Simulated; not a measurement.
**GeS2 (model structure): what the settings do to the optical spectrum**

How far do the settings move the optical read-outs of GeS2 (model structure)? The structure is a model built here, which may or may not match a known phase.

Program: an electronic-structure code. Level of theory: DFT, PBE, plane-wave PAW, default files, scalar-relativistic, independent-particle optical response without local fields. Results are calculated unless marked as measured.

In doubt: masses and optical values from hybrid runs of this build are listed as unsure, which bears on optical spectra.

### 1. The structure

The cell holds 3 atoms: 1 Ge and 2 S. Cell: a = 3.496 Å, b = 3.496 Å, c = 29.358 Å, α = 90.0°, β = 90.0°, γ = 120.0°. All Sn replaced by Ge in a single layer of SnS2. Vacuum lies along c. The height across the vacuum is the one that the program set for its solve, not the one typed.

### 2. Relaxation

Spectra hang on bond lengths, so the cell is first brought to its minimum.

This step: DFT, PBE, plane-wave PAW, default files, scalar-relativistic, relaxation.

The input, input.yaml:

```yaml
crystal:
  lattice:
    - [3.49574092, 0.0, 0.0]
    - [-1.74787046, 3.02740044, 0.0]
    - [0.0, 0.0, 18.92206428]
  atoms:
    - { symbol: Ge, position: [0.0, 0.0, 0.49999125] }
    - { symbol: S, position: [0.66666667, 0.33333333, 0.57342993] }
    - { symbol: S, position: [0.33333333, 0.66666667, 0.42657007] }
  periodic: [true, true, false]
kpoints:
  mp_grid: { grid: [9, 9, 1] }
scf:
  occupations: { method: fermi_dirac, width: 0.05 }
hamiltonian:
  xc: pbe
  pseudopotentials: { kind: paw }
output:
  forces: true
  stress: true
relax:
  f_tol: 0.02
  max_steps: 50
  cell: {}
```

The run is started by

```
> dft run input.yaml --threads 4 --pin off --max-ram 8192MiB --backend cpu --events-out ev --progress --plain --runs-dir out
```

Numbers of over 12 decimals in the logs are rounded to 6 here.

What it wrote:

```text
[...]
F+E_penalty+E_count = -6099.70888238 eV   max|allowed force component| = 6.607e-3 eV/Å   (the final SCF, on the basis selected at the relaxed cell)
  cell:  # Å, volume = 301.9210 Å³
    - [3.446035, 0.0, 0]
    - [-1.723018, 2.984354, 0]
    - [0, 0, 29.357783]
  atoms:
    - { symbol: Ge, position: [0, 0, 0.322265] }
    - { symbol: S, position: [0.666667, 0.333333, 0.369840] }
    - { symbol: S, position: [0.333333, 0.666667, 0.274690] }
[key lines of the parts left out:]
SCF converged after 7 iterations
Free energy (F): -6099.708882 eV
Fermi energy:    -6.057531 eV
P = ½ c Tr σ = -0.0338 N/m
```

Wall time 4.4 s (4 threads of Intel Xeon Platinum 8488C (Sapphire Rapids), shared host); peak memory 0.64 GiB; 15 s of CPU time.

With the open boundary the program solves in a cell lengthened to 29.4 Å along the normal; volumes below are of that cell.

The steps of the relaxation:

```
step  energy less that of the first step (eV)  largest force component (eV/Å)  volume (Å³)
   1                                   0.0000                          0.0662       310.69
   2                                  -0.0121                          0.1888       302.62
   3                                  -0.0003                          0.4235       299.08
   4                                  -0.0151                          0.0067       301.92
  5*                                  -0.0149                          0.0066       301.92
```

Relaxation steps marked * repeat the geometry before them on a plane-wave basis chosen anew for their cell, so energy and pressure can jump there. Relaxation step 3 was tried and not accepted.

Forces are held to the 12 operations that the run works with; a distortion that breaks them can't arise in this run.

```
cell as run  before  after  change
      a (Å)   3.496  3.446  -1.4 %
      b (Å)   3.496  3.446  -1.4 %
```

The relaxed structure:

```xyz
3
Lattice="3.4460 0.0000 0.0000 -1.7230 2.9844 0.0000 0.0000 0.0000 29.3578" Properties=species:S:1:pos:R:3
Ge    0.0000    0.0000    9.4610
S     1.7230    0.9948   10.8577
S     0.0000    1.9896    8.0643
```

The relaxation ends with a largest force component of 0.0066 eV/Å.

### 3. Spectrum

With the density converged, the vertical transitions are summed over the zone.

This step: DFT, PBE, plane-wave PAW, default files, scalar-relativistic, independent-particle optical response without local fields.

The input, input.yaml:

```yaml
crystal:
  lattice:
    - [3.4460353222, 0.0, 0.0]
    - [-1.7230176611, 2.9843541313, 0.0]
    - [0.0, 0.0, 17.79]
  atoms:
    - { symbol: Ge, position: [0.0, 0.0, 0.5] }
    - { symbol: S, position: [0.6666666667, 0.3333333333, 0.5785103899] }
    - { symbol: S, position: [0.3333333333, 0.6666666667, 0.4214896101] }
kpoints:
  mp_grid: { grid: [9, 9, 1] }
scf:
  occupations: { method: fixed }
hamiltonian:
  xc: pbe
  pseudopotentials: { kind: paw }
output:
  optics:
    e_range: [0, 15]
    de: 0.05
    sigma: 0.1
    nscf_kmesh: { grid: [18, 18, 1] }
    bands: { spectra_wanted_up_to: 15 }
```

What it wrote:

```text
[...]
Crystal: 3 atoms, lattice volume = 182.956 Å³
Basis set: ecut = 420 eV, 3551 PW (Γ)
Bands: 17, of which v1, the nominal top of the filled ones, is band 13 counted from 1 (12 counted from 0)
[...]
k-points: 12 of 81
[...]
SCF 1 converged in 10 iterations: F = -6099.708866 eV  dr2 = 1.53e-12
[...]
SCF converged after 10 iterations
Free energy (F): -6099.708866 eV
[...]
Fermi energy:    -2.289955 eV
[...]
(head of the table of spectra)
# eps_inf(xx yy zz) = 4.183858 4.183858 3.020886
# eps_inf_bands = all
# eps_inf_summed_bands(xx yy zz) = 4.171552 4.171552 3.008013
# eps_inf_completed(xx yy zz) = 4.183858 4.183858 3.020886
# k_sum = mesh_cells
# eps2_relative_error = 0.0004
# eps_inf_relative_error = 0.0038
# f_sum_n_eff(xx yy zz) = 14.343645 14.343645 14.271997 of n_electrons = 26.000000
# f_sum_n_eff_momentum_only(xx yy zz) = 17.455812 17.455812 17.379834
# n_bands = 49
# n_bands_set_by = photon_energy
# valid_up_to_ev = 20.367840
# evaluated_top_ev = 48.100000
# all_electron_strengths = true
# band_completion = completed
# lanczos_steps = 7
# wanted_up_to_ev = 15.000000
# change_inside_cells = 0.0002 (estimated)
```

Run time: 11 s. Hardware: 4 threads; peak memory 1 GiB; 40 s of CPU time.

Read-outs, printed or worked out from the files:

- static polarisability along x: 4.507 Å
- onset (0.5 % absorbance, or the direct gap if higher): 1.490 eV
- strongest absorbance peak: 5.317 eV
- peak absorbance: 27.80 %
- least direct gap on the mesh: 1.156 eV
- bands summed: 49
- spectra valid up to: 20.37 eV
- program's estimate of the k-sum error in Im epsilon: 0.04 %
- electrons in the f-sum: 14.34

The absorbance of the free sheet, E ∥ x or y has structure finer than the step of the table below, so its rows give means over 0.25 eV, whole bins alone (the curve runs from 0 to 15 eV). Peaks (eV: height): 3.900: 19.8, 5.300: 27.6, 7.000: 19.6, 9.400: 12.9.

The absorbance of the free sheet, E ∥ x or y by photon energy; means over each step:

photon energy (eV), absorbance of the free sheet, E ∥ x or y (%) and a bar:
```
     0.75        0.0 
     1.00        0.0 
     1.25        0.2 
     1.50        0.5 #
     1.75        1.1 #
     2.00        1.3 ##
     2.25        1.4 ##
     2.50        2.2 ###
     2.75        4.7 ######
     3.00        5.3 #######
     3.25        6.7 ########
     3.50       12.3 ################
     3.75       15.7 ####################
     4.00       16.7 #####################
     4.25       11.3 ##############
     4.50       13.2 #################
     4.75       12.8 ################
     5.00       14.6 ##################
     5.25       23.7 ##############################
     5.50       20.9 ##########################
     5.75       18.7 ########################
     6.00       17.1 ######################
     6.25       17.5 ######################
     6.50       15.8 ####################
     6.75       17.2 ######################
     7.00       18.2 #######################
     7.25       11.1 ##############
     7.50        6.8 #########
     7.75        6.1 ########
     8.00        6.1 ########
     8.25        7.9 ##########
     8.50        8.1 ##########
     8.75        8.7 ###########
     9.00        9.0 ###########
     9.25       11.2 ##############
     9.50       12.1 ###############
     9.75       10.0 #############
    10.00        8.6 ###########
    10.25        7.3 #########
    10.50        6.3 ########
    10.75        5.4 #######
    11.00        4.7 ######
    11.25        4.3 #####
    11.50        4.3 #####
    11.75        5.1 #######
    12.00        5.1 ######
    12.25        4.6 ######
    12.50        4.6 ######
    12.75        4.9 ######
    13.00        5.0 ######
    13.25        4.4 ######
    13.50        4.8 ######
    13.75        4.3 #####
    14.00        3.9 #####
    14.25        3.7 #####
    14.50        3.4 ####
    14.75        3.1 ####
```

### 4. Hybrid HSE06

A hybrid functional mixes in exact exchange, which opens the gap towards quasiparticle values at a higher cost.

This step: DFT, HSE06, plane-wave PAW, default files, scalar-relativistic, independent-particle optical response without local fields.

input.yaml, as its differences from that of step 3:

```diff
@@ -10,7 +10,8 @@
 kpoints:
-  mp_grid: { grid: [9, 9, 1] }
+  mp_grid: { grid: [5, 5, 1] }
 scf:
   occupations: { method: fixed }
+  n_extra_bands: 16
 hamiltonian:
-  xc: pbe
+  xc: hse06
   pseudopotentials: { kind: paw }
@@ -20,4 +21,4 @@
     de: 0.05
-    sigma: 0.1
-    nscf_kmesh: { grid: [18, 18, 1] }
-    bands: { spectra_wanted_up_to: 15 }
+    sigma: 0.15
+    nscf_kmesh: { grid: [9, 9, 1] }
+    bands: scf
```

What it wrote:

```text
[...]
Crystal: 3 atoms, lattice volume = 182.956 Å³
Basis set: ecut = 420 eV, 3551 PW (Γ)
Bands: 29, of which v1, the nominal top of the filled ones, is band 13 counted from 1 (12 counted from 0)
[...]
k-points: 5 of 25
[...]
SCF 3 converged in 8 iterations: F = -6101.525076 eV  dr2 = 6.17e-13
[...]
SCF 4 converged in 4 iterations: F = -6101.525076 eV  dr2 = 7.12e-13
[...]
Free energy (F): -6101.525076 eV
[...]
Fermi energy:    -2.882541 eV
[...]
(head of the table of spectra)
# eps_inf(xx yy zz) = 3.283180 3.283180 2.574244
# eps_inf_bands = summed_by_request
# eps_inf_summed_bands(xx yy zz) = 3.283180 3.283180 2.574244
# k_sum = mesh_points (a hybrid's exchange is known at the k-points alone)
# f_sum_n_eff(xx yy zz) = 14.849842 14.849842 14.605554 of n_electrons = 26.000000
# f_sum_n_eff_momentum_only(xx yy zz) = 13.563172 13.563172 13.386211
# n_bands = 29
# valid_up_to_ev = 10.090394
# loss_band_truncation_warned_of = loss_summed_bands_xx loss_summed_bands_yy loss_summed_bands_zz
# evaluated_top_ev = 43.300000
# all_electron_strengths = true
```

Run time: 3.2 min. Hardware: 4 threads; peak memory 1.5 GiB; 11 min of CPU time.

Numbers from this step:

* static polarisability along x: 3.232 Å
* least direct gap on the mesh: 2.019 eV
* bands summed: 29
* spectra valid up to: 10.09 eV
* electrons in the f-sum: 14.85

The sum runs over mesh points 0.23 Å⁻¹ apart with no interpolation, so peaks are partly noise of the mesh and static values carry its error.

The runs together. Absorbance of the free sheet against photon energy; read off at these points:

```
photon energy (eV)  base run (%)  hybrid HSE06 (%)
             1.000        6.6e-4                 0
             1.250         0.184                 0
             1.500         0.514                 0
             1.750          1.13           0.00833
             2.000          1.33             0.232
             2.250          1.37             0.142
             2.500          2.22              1.50
             2.750          4.91             0.133
             3.000          4.95              2.03
             3.250          6.58              1.32
             3.500          13.2              1.30
             3.750          14.9              7.40
             3.900          19.8              3.68
             4.000          17.7              2.58
             4.250          11.3              7.86
             4.500          13.6              14.2
             4.750          12.6              17.1
             5.000          14.5              12.9
             5.250          25.3              16.3
             5.300          27.6              13.5
             5.500          20.1              15.1
             5.750          18.9              9.02
             6.000          16.8              20.1
             6.250          18.6              25.1
             6.300          18.2              27.1
             6.500          15.0              19.2
             6.750          17.0              11.2
             7.000          19.6              17.1
             7.250          10.8              17.9
             7.450          6.87              31.3
             7.500          6.74              30.3
             7.750          6.11              19.6
             8.000          6.01              13.7
             8.250          8.29              17.7
             8.500          7.91              13.7
             8.750          8.93              3.64
             9.000          9.13              4.87
             9.250          11.0              7.97
             9.400          12.9              14.6
             9.500          12.2              13.7
             9.750          9.66              8.39
            10.000          8.54              10.4
            10.250          7.32                 -
            10.500          6.31                 -
            10.750          5.42                 -
            11.000          4.68                 -
            11.250          4.28                 -
            11.500          4.14                 -
            11.750          5.29                 -
            12.000          5.11                 -
            12.250          4.52                 -
            12.500          4.53                 -
            12.750          4.97                 -
            13.000          5.11                 -
            13.250          4.20                 -
            13.500          4.99                 -
            13.750          4.24                 -
            14.000          3.83                 -
            14.250          3.72                 -
            14.500          3.38                 -
            14.750          3.07                 -
            15.000          2.97                 -
```

The static polarisability goes from 4.51 to 3.23 Å and the least direct gap goes from 1.16 to 2.02 eV, at 18 times the base run's time. The lines are 0.15 eV wide here and 0.1 eV there, which moves peaks by itself. Part of this change is the error of a sum at mesh points without interpolation, not the method.

### 5. Settings drawn wide

A setting or two is moved away from the usual value to see whether the spectrum cares.

This step: DFT, RPBE, plane-wave PAW, default files, scalar-relativistic, independent-particle optical response without local fields.

input.yaml, as its differences from that of step 4:

```diff
@@ -10,8 +10,8 @@
 kpoints:
-  mp_grid: { grid: [5, 5, 1] }
+  mp_grid: { grid: [9, 9, 1] }
 scf:
   occupations: { method: fixed }
-  n_extra_bands: 16
+  lower_state_search: "off"
 hamiltonian:
-  xc: hse06
+  xc: rpbe
   pseudopotentials: { kind: paw }
@@ -21,4 +21,4 @@
     de: 0.05
-    sigma: 0.15
-    nscf_kmesh: { grid: [9, 9, 1] }
-    bands: scf
+    sigma: 0.1
+    nscf_kmesh: { grid: [18, 18, 1] }
+    bands: { spectra_wanted_up_to: 15 }
```

What it wrote:

```text
[...]
Crystal: 3 atoms, lattice volume = 182.956 Å³
Basis set: ecut = 420 eV, 3551 PW (Γ)
Bands: 17, of which v1, the nominal top of the filled ones, is band 13 counted from 1 (12 counted from 0)
[...]
k-points: 12 of 81
[...]
SCF 1 converged in 10 iterations: F = -6112.389428 eV  dr2 = 6.46e-13
[...]
SCF converged after 10 iterations
Free energy (F): -6112.389428 eV
[...]
Fermi energy:    -2.221547 eV
[...]
(head of the table of spectra)
# eps_inf(xx yy zz) = 4.056171 4.056171 2.991317
# eps_inf_bands = all
# eps_inf_summed_bands(xx yy zz) = 4.043851 4.043851 2.978404
# eps_inf_completed(xx yy zz) = 4.056171 4.056171 2.991317
# k_sum = mesh_cells
# eps2_relative_error = 0.0004
# eps_inf_relative_error = 0.0038
# f_sum_n_eff(xx yy zz) = 14.345388 14.345388 14.271354 of n_electrons = 26.000000
# f_sum_n_eff_momentum_only(xx yy zz) = 17.420078 17.420078 17.339551
# n_bands = 49
# n_bands_set_by = photon_energy
# valid_up_to_ev = 20.256796
# evaluated_top_ev = 48.000000
# all_electron_strengths = true
# band_completion = completed
# lanczos_steps = 7
# wanted_up_to_ev = 15.000000
# change_inside_cells = 0.0002 (estimated)
```

It took 11 s on 4 threads; peak memory 0.99 GiB; 41 s of CPU time.

This step gave:

| Property | Result |
| --- | --- |
| static polarisability along x | 4.327 Å |
| onset (0.5 % absorbance, or the direct gap if higher) | 1.580 eV |
| strongest absorbance peak | 5.403 eV |
| peak absorbance | 27.56 % |
| least direct gap on the mesh | 1.236 eV |
| bands summed | 49 |
| spectra valid up to | 20.26 eV |
| electrons in the f-sum | 14.35 |

The absorbance of the free sheet has structure finer than the step of the table below, so its rows give means over 0.5 eV, whole bins alone (the curve runs from 0 to 15 eV). Peaks (eV: height): base run 3.90: 19.8, 5.30: 27.6, 7.00: 19.6, 9.40: 12.9; settings drawn wide 3.95: 20.0, 5.40: 27.6, 7.05: 19.2, 9.40: 13.0.

The runs together. Absorbance of the free sheet against photon energy; means over each step:

```
photon energy (eV)  base run (%)  settings drawn wide (%)
               0.5             0                        0
               1.0        0.0274                  0.00689
               1.5         0.588                    0.425
               2.0          1.30                     1.21
               2.5          2.45                     1.98
               3.0          5.55                     5.18
               3.5          11.6                     10.3
               4.0          15.4                     15.7
               4.5          12.8                     12.4
               5.0          15.6                     14.1
               5.5          21.7                     22.2
               6.0          17.7                     18.1
               6.5          16.8                     17.0
               7.0          16.6                     17.2
               7.5          7.12                     7.89
               8.0          6.45                     6.45
               8.5          8.42                     8.19
               9.0          9.17                     9.16
               9.5          11.7                     11.8
              10.0          8.61                     8.93
              10.5          6.31                     6.49
              11.0          4.76                     4.84
              11.5          4.46                     4.34
              12.0          5.00                     5.10
              12.5          4.64                     4.68
              13.0          4.88                     4.91
              13.5          4.55                     4.63
              14.0          3.97                     4.07
              14.5          3.38                     3.52
```

The static polarisability goes from 4.51 to 4.33 Å, the least direct gap goes from 1.16 to 1.24 eV, the onset goes from 1.49 to 1.58 eV and the strongest peak goes from 5.32 to 5.40 eV, at about the same cost.

### 6. Cost and result

Times are for 4 threads of Intel Xeon Platinum 8488C (Sapphire Rapids), shared host. The runs compared:

```
no.                             run  static polarisability along x (Å)  least direct gap on the mesh (eV)     time  memory (GiB)
  1                        spectrum                              4.507                              1.156     11 s           1.0
  2  hybrid HSE06 (k not converged)                              3.232                              2.019  3.2 min           1.5
  3             settings drawn wide                              4.327                              1.236     11 s          0.99
```

### 7. What came out

| Property | Result |
| --- | --- |
| static polarisability along x | 4.51 Å |
| onset (0.5 % absorbance, or the direct gap if higher) | 1.49 eV |
| strongest absorbance peak | 5.32 eV |
| peak absorbance | 27.8 % |

The static polarisability moves most in “hybrid HSE06” (-28 %, partly through the sum over k) and “settings drawn wide” (-4 %). In the base run the highest peak of the absorbance is 27.8 % of normally incident light, at 5.32 eV (E ∥ x, up to 15 eV). Across the runs of step 6 the static polarisability along x runs from 3.23 Å (hybrid HSE06 (k not converged)) to 4.51 Å (spectrum), while the wall time spans a factor of 18. Excitons and phonon-assisted transitions are missing, and so are local fields; PBE gaps are as a rule too small, which pulls the onset down and the polarisability up. In the base run ε includes the program's bounded estimate of what the bands above those summed add. In the base run the cell is 17.8 Å high, and the in-plane polarisability is (ε − 1) times that height over 4π; a run in another cell uses its own height.

[Logs are printed without paths, hosts, clocks, repeated set-up lines and the standing remarks that a program may print on its own settings, such as how far it seeks lower states.]

[Hosts, paths, dates, database ids (printed as entryN), source tags and the programs' standing remarks are cut or masked in the printed files.]
